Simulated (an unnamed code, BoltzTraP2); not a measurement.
# Band extrema and thermoelectric coefficients of GaAs

Aim: where do the bands of GaAs have their extrema, how heavy are electrons and holes, and what Seebeck coefficient follows?

Method: DFT PBEsol, scalar-relativistic, plane waves, PAW, in the unnamed code.

Experimental background.

For GaAs, zincblende (semi-insulating GaAs(001) reference substrate with native oxide, 300 K), “Evidence of valence band perturbations in GaAsN/GaAs(001): A combined variable-angle spectroscopic ellipsometry and modulated photoreflectance investigation” (2008, arxiv:0805.2212) gives, by variable-angle spectroscopic ellipsometry, parametric critical-point fit: band gap (direct gap E0 at Gamma from ellipsometry) 1.412 ± 0.01 eV.

Report form: the programs' logs are mostly left out.

## Step 1: The starting structure

It takes space group F-43m (No. 216, cubic). The conventional cell has a = 5.654 Å, b = 5.654 Å, c = 5.654 Å, α = 90.00°, β = 90.00°, γ = 90.00°. Ga has 4 As at 2.45 Å nearest. Nearest to As lie 4 Ga at 2.45 Å. Farther neighbours are not listed.

## Step 2: A first look on a coarse mesh

A coarse mesh with broad smearing shows cheaply whether there is a gap and how far the cell is from rest. The later settings follow from it.

File input.yaml:

```yaml
crystal:
  lattice:
    - [0.0, 2.82685, 2.82685]
    - [2.82685, 0.0, 2.82685]
    - [2.82685, 2.82685, 0.0]
  atoms:
    - { symbol: Ga, position: [0.0, 0.0, 0.0] }
    - { symbol: As, position: [0.75, 0.75, 0.75] }
kpoints:
  mp_grid: { grid: [6, 6, 6] }
hamiltonian:
  xc: pbesol
scf:
  occupations: { method: gaussian, width: 0.05 }
output:
  forces: true
  stress: true
  eigenvalues: true
```

Run with:

```sh
> dft run input.yaml --threads 4 --pin off --max-ram 9216MiB --backend cpu --events-out ev --progress --plain --runs-dir out
```

Run time: 2 s. Hardware: 4 threads of Intel Xeon Platinum 8488C (Sapphire Rapids), shared host; peak memory 0.37 GiB.

Numbers from this step:

```
free energy                         : -8556.8335 eV
pressure                            : 0.1705 GPa
energy per atom                     : -4278.4167 eV
volume per atom                     : 22.59 Å³
VBM k                               : 0, 0, 0
CBM k                               : 0, 0, 0
gap on the ground-state mesh        : 0.4385 eV
direct gap on the ground-state mesh : 0.4385 eV
```

The cell starts near rest (0.2 GPa), and the mesh shows a gap of 0.44 eV.

## Step 3: Run at the given cell

The cell keeps its given size, so that the results do not carry the functional's error in volume. Symmetry or small forces leave the ions in place.

input.yaml, the sections that differ from step 2:

```yaml
kpoints:
  mp_grid: { grid: [12, 12, 12] }
scf:
  occupations: { method: gaussian, width: 0.02 }
output:
  forces: true
  stress: true
  eigenvalues: true
  populations: true
  write_density: true
  write_potential: true
  elf: true
  volumetric_format: npy
# crystal, hamiltonian: as in step 2
```

The job ended after 1.9 s (4 threads; peak memory 0.48 GiB).

Numbers from this step:

```
free energy                         : -8556.8598 eV
pressure                            : 0.2069 GPa
energy per atom                     : -4278.4299 eV
gap on the ground-state mesh        : 0.4422 eV
direct gap on the ground-state mesh : 0.4422 eV
```

Electrostatic potential energy in the ac plane of a cell with a along [110], b along [-110] and c along [001] of the cube at fractional y = 0.000, with atoms of Ga and As within 0.2 Å of it. With pseudopotentials it is smooth inside the atoms' cores, unlike the true potential.

Ten even steps from '_' (-15 eV) to '@' (12 eV), each cell a mean:
```
____--##@@@@@@%%++________--##@@@@@@%%++____
__::**%%@@@@@@@@##--..__::**%%@@@@@@@@##--..
++##%%@@@@@@@@@@%%##**++##%%@@@@@@@@@@%%##**
%%@@@@@@@@@@@@@@@@@@%%%%@@@@@@@@@@@@@@@@@@%%
@@@@@@@@@@@@@@@@@@@@@@@@@@@@@@@@@@@@@@@@@@@@
@@@@@@@@@@@@@@@@@@@@@@@@@@@@@@@@@@@@@@@@@@@@
@@@@@@@@@@@@@@@@@@@@@@@@@@@@@@@@@@@@@@@@@@@@
@@@@@@@@%%%%%%@@@@@@@@@@@@@@@@%%%%%%@@@@@@@@
@@@@@@%%++====##%%@@@@@@@@@@%%++====##%%@@@@
@@@@%%==::++----##@@@@@@@@%%==::++----##@@@@
@@@@##::**@@@@--++%%@@@@@@##::**@@@@--++%%@@
%%%%##::##@@@@--++%%%%%%%%##::##@@@@--++%%%%
--==**==::++==::****----==**==::++==::****--
____==**++====****::______==**++====****::__
____::##%%%%%%%%++________::##%%%%%%%%++____
```
Columns run along a (8.0 Å; values clipped at the 3rd and 97th percentile), rows up along c (5.7 Å), edges of the conventional cell, whose origin can differ from the input's. Atoms in or near the plane, at fractional coordinates: Ga at (0.50, 0.00), Ga at (0.00, 0.00), As at (0.75, 0.25), As at (0.25, 0.25).

ELF in the ac plane of a cell with a along [110], b along [-110] and c along [001] of the cube at fractional y = 0.000, with atoms of Ga and As within 0.2 Å of it. It is the smooth field of the valence electrons, not physical close to the nuclei.

Values, 8 rows by 16 columns, each cell a mean:
```
0.12 0.23 0.26 0.21 0.19 0.25 0.25 0.15 0.12 0.23 0.26 0.21 0.19 0.25 0.25 0.15
0.26 0.23 0.12 0.03 0.02 0.08 0.20 0.26 0.26 0.23 0.12 0.03 0.02 0.08 0.20 0.26
0.11 0.07 0.03 0.03 0.03 0.03 0.06 0.10 0.11 0.07 0.03 0.03 0.03 0.03 0.06 0.10
0.02 0.04 0.12 0.24 0.27 0.16 0.05 0.02 0.02 0.04 0.12 0.24 0.27 0.16 0.05 0.02
0.04 0.20 0.48 0.60 0.61 0.54 0.30 0.07 0.04 0.20 0.48 0.60 0.61 0.54 0.30 0.07
0.20 0.49 0.61 0.36 0.29 0.56 0.57 0.27 0.20 0.49 0.61 0.36 0.29 0.56 0.57 0.27
0.28 0.53 0.71 0.46 0.39 0.66 0.64 0.33 0.28 0.53 0.71 0.46 0.39 0.66 0.64 0.33
0.11 0.24 0.55 0.62 0.61 0.62 0.34 0.10 0.11 0.24 0.55 0.62 0.61 0.62 0.34 0.10
```
Columns run along a (8.0 Å), rows up along c (5.7 Å), edges of the conventional cell, whose origin can differ from the input's. Atoms in or near the plane, at fractional coordinates: Ga at (0.50, 0.00), Ga at (0.00, 0.00), As at (0.75, 0.25), As at (0.25, 0.25).

Valence density in the ac plane of a cell with a along [110], b along [-110] and c along [001] of the cube at fractional y = 0.000, with atoms of Ga and As within 0.2 Å of it. It is the smooth field of the valence electrons, not physical close to the nuclei.

Ten steps, logarithmic in the rise over the least value, from '0' (0 e/Å³) to '9' (34 e/Å³), each cell a mean:
```
8520000013785200000137
4210000001342100000013
1100000000111000000001
0000000000000000000000
0000000000000000000000
0000000000000000000000
0000000000000000000000
0000000000000000000000
0000121100000001211000
0001354210000013542100
0012698410000126984100
0113698421001136984210
2112455211221124552112
6321122112563211221125
9621111114896211111148
```
Columns run along a (8.0 Å), rows up along c (5.7 Å), edges of the conventional cell, whose origin can differ from the input's. Atoms in or near the plane, at fractional coordinates: Ga at (0.50, 0.00), Ga at (0.00, 0.00), As at (0.75, 0.25), As at (0.25, 0.25).

## Step 4: Bands over the whole zone

A mesh of 20×20×20 points at fixed density shows where the extrema lie and feeds the interpolation.

input.yaml, the sections that differ from step 3:

```yaml
kpoints:
  mp_grid: { grid: [12, 12, 12] }
  band_path:
    path:
      - [[0.0, 0.0, 0.0], [-0.5, -0.5, 0.0], [-0.375, -0.375, 0.25]]
      - [[-0.375, 0.0, 0.375], [0.0, 0.0, 0.0], [0.0, 0.0, 0.5], [-0.5, -0.25, 0.25], [-0.5, -0.5, 0.0]]
    npoints: 8
scf:
  occupations: { method: gaussian, width: 0.01 }
  n_extra_bands: 8
output:
  eigenvalues: true
  boltztrap: { nscf_kmesh: [20, 20, 20] }
checkpoint:
  read: start.run
  write: ck
  compress: false
  write_wavefunctions: false
  write_every: 100000
# crystal, hamiltonian: as in step 3
```

Elapsed: 5.3 s, on 4 threads; peak memory 0.47 GiB; 19 s of CPU time.

Electronic bands along the path, in eV, zero at the Fermi level of the run; v1 is the highest filled band, c1 the lowest empty one:

```
    point     v3     v2     v1    c1    c2    c3    c4
        Γ  -0.22  -0.22  -0.22  0.22  3.48  3.48  3.48
  halfway  -4.33  -1.92  -1.92  1.69  2.98  6.36  6.36
        X  -7.06  -2.91  -2.91  1.14  1.36  9.91  9.91
  halfway  -7.01  -3.45  -2.80  1.34  2.27  8.92  9.16
        U  -6.87  -4.12  -2.49  1.65  4.35  7.66  7.81
jump to K  -6.87  -4.12  -2.49  1.65  4.35  7.66  7.81
  halfway  -4.80  -2.69  -0.90  2.42  4.46  4.56  5.34
        Γ  -0.22  -0.22  -0.22  0.22  3.48  3.48  3.48
  halfway  -4.39  -0.90  -0.90  1.17  4.34  4.34  5.65
        L  -6.89  -1.37  -1.37  0.71  4.37  4.37  7.37
  halfway  -6.73  -3.48  -2.17  2.76  3.86  6.08  7.40
        W  -6.87  -3.79  -3.60  4.37  4.41  5.13  5.73
  halfway  -6.97  -3.39  -3.29  2.24  2.48  7.86  8.07
        X  -7.06  -2.91  -2.91  1.14  1.36  9.91  9.91
```

On this path the gap is direct, 0.44 eV, with the valence top at Γ and the conduction bottom at Γ.

## Step 5: Search between mesh points

An extremum need not lie on a mesh point. Small steps around each candidate give slope and curvature, and a Newton step moves towards the true extremum.

input.yaml, the sections that differ from step 4:

```yaml
kpoints:
  mp_grid: { grid: [12, 12, 12] }
output:
  eigenvalues: true
  eigenstates:
    kpoints:
      - [0.0, 0.45, 0.45]
      - [0.0, 0.471650635, 0.471650635]
      - [0.021650635, 0.45, 0.471650635]
      - [0.021650635, 0.471650635, 0.45]
      - [0.015309311, 0.465309311, 0.480618622]
      - [-0.015309311, 0.465309311, 0.45]
      - [0.015309311, 0.480618622, 0.465309311]
      - [-0.015309311, 0.45, 0.465309311]
      - [0.030618622, 0.465309311, 0.465309311]
      - [0.0, 0.434690689, 0.465309311]
      - [0.0, 0.428349365, 0.428349365]
      - [-0.021650635, 0.45, 0.428349365]
      - [-0.021650635, 0.428349365, 0.45]
      - [-0.015309311, 0.434690689, 0.419381378]
      - [0.015309311, 0.434690689, 0.45]
      - [-0.015309311, 0.419381378, 0.434690689]
      - [0.015309311, 0.45, 0.434690689]
      - [-0.030618622, 0.434690689, 0.434690689]
      - [0.0, 0.465309311, 0.434690689]
# crystal, hamiltonian, scf, checkpoint: as in step 4
```

The job ended after 3.2 s (4 threads; peak memory 0.44 GiB).

## Step 6: Locating the extrema

input.yaml, the sections that differ from step 5:

```yaml
output:
  eigenvalues: true
  eigenstates:
    kpoints:
      - [0.0, 0.429928002, 0.429928002]
      - [0.0, 0.43714488, 0.43714488]
      - [0.007216878, 0.429928002, 0.43714488]
      - [0.007216878, 0.43714488, 0.429928002]
      - [0.005103104, 0.435031106, 0.440134209]
      - [-0.005103104, 0.435031106, 0.429928002]
      - [0.005103104, 0.440134209, 0.435031106]
      - [-0.005103104, 0.429928002, 0.435031106]
      - [0.010206207, 0.435031106, 0.435031106]
      - [0.0, 0.424824898, 0.435031106]
      - [0.0, 0.422711124, 0.422711124]
      - [-0.007216878, 0.429928002, 0.422711124]
      - [-0.007216878, 0.422711124, 0.429928002]
      - [-0.005103104, 0.424824898, 0.419721795]
      - [0.005103104, 0.424824898, 0.429928002]
      - [-0.005103104, 0.419721795, 0.424824898]
      - [0.005103104, 0.429928002, 0.424824898]
      - [-0.010206207, 0.424824898, 0.424824898]
      - [0.0, 0.435031106, 0.424824898]
# crystal, kpoints, hamiltonian, scf, checkpoint: as in step 5
```

It took 2 s on 4 threads; peak memory 0.47 GiB; 6.6 s of CPU time.

## Step 7: Curvature at the band edges

Central differences along 13 directions give the curvature at each extremum. Two step lengths are used, which the caption names.

input.yaml, the sections that differ from step 6:

```yaml
output:
  eigenvalues: true
  eigenstates:
    kpoints:
      - [0.0, 0.0, 0.0]
      - [0.0, 0.003599257, 0.003599257]
      - [0.003599257, 0.0, 0.003599257]
      - [0.003599257, 0.003599257, 0.0]
      - [0.002545059, 0.002545059, 0.005090118]
      - [-0.002545059, 0.002545059, 0.0]
      - [0.002545059, 0.005090118, 0.002545059]
      - [-0.002545059, 0.0, 0.002545059]
      [... 204 more points cut here ...]
# crystal, kpoints, hamiltonian, scf, checkpoint: as in step 6
```

It took 4.4 s on 4 threads; peak memory 0.47 GiB; 16 s of CPU time.

This step gave:

| Item | Value |
| --- | --- |
| gap | 0.4422 eV |
| least direct gap at the extrema | 0.4422 eV |

Principal masses from central differences at 0.008 and 0.03 1/Å; none where several bands meet, where no mass tensor could be fitted or where the gap at the point is too small for a parabola. Band extrema:

```
      band     point  k1      k2      k3  valleys in the zone  degeneracy  E - E_VBM (eV)  direct gap there (eV)  m1 (m_e)  m2 (m_e)  m3 (m_e)  DOS mass of one valley (m_e)  conductivity mass (m_e)  non-parabolicity (1/eV)
conduction         Γ   0       0       0                    1           1          0.4422                 0.4422    0.0262    0.0262    0.0262                        0.0262                   0.0262                      2.2
conduction         L   0       0    -0.5                    4           1          0.9293                  2.075    0.0992    0.0992      1.72                         0.257                    0.145                     0.47
conduction  Γ-X 0.86   0  0.4304  0.4304                    6           1           1.318                  3.929     0.214     0.214      1.13                         0.373                    0.294                        -
   valence         Γ   0       0       0                    1           3               0                 0.4422         -         -         -                             -                        -                        -
```

Cartesian directions of the cell. Directional masses, by row:

```
      band     point  branch from the edge  offset from the edge (eV)  m along 100 (m_e)  m along 010 (m_e)  m along 001 (m_e)  m along 110 (m_e)  m along 101 (m_e)  m along 011 (m_e)  m along 111 (m_e)
conduction         Γ                     1                          0             0.0262             0.0262             0.0262             0.0262             0.0262             0.0262             0.0262
conduction         L                     1                          0              0.145              0.145              0.145              0.267             0.0992             0.0992              0.111
conduction  Γ-X 0.86                     1                          0               1.14              0.214              0.214               0.36               0.36              0.214              0.294
   valence         Γ                     1                          0              0.341              0.341              0.341               2.45               2.45               2.45              0.802
   valence         Γ                     2                          0              0.341              0.341              0.341              0.341              0.341              0.341              0.802
   valence         Γ                     3                          0             0.0261             0.0261             0.0261             0.0245             0.0245             0.0245              0.024
```

The band alignment (eV, zero at the valence-band maximum):

```
                     energy (eV)
       conduction Γ         0.44
       conduction L         0.93
conduction Γ-X 0.86         1.32
          valence Γ         0.00
          valence Γ         0.00
          valence Γ         0.00
```

The refined gap is 0.442 eV, within a few meV of the value on the ground-state mesh. The valence top is threefold here, which spin–orbit coupling would split.

(Continued in part 2 of 3.)

[Launcher and loader lines and one remark on files are left out of these logs.]

[Logs are printed without paths, hosts, clocks, repeated set-up lines and the standing remarks that a program may print on its own settings, such as how far it seeks lower states.]

[Hosts, paths, dates, database ids (printed as entryN), source tags and the programs' standing remarks are cut or masked in the printed files.]
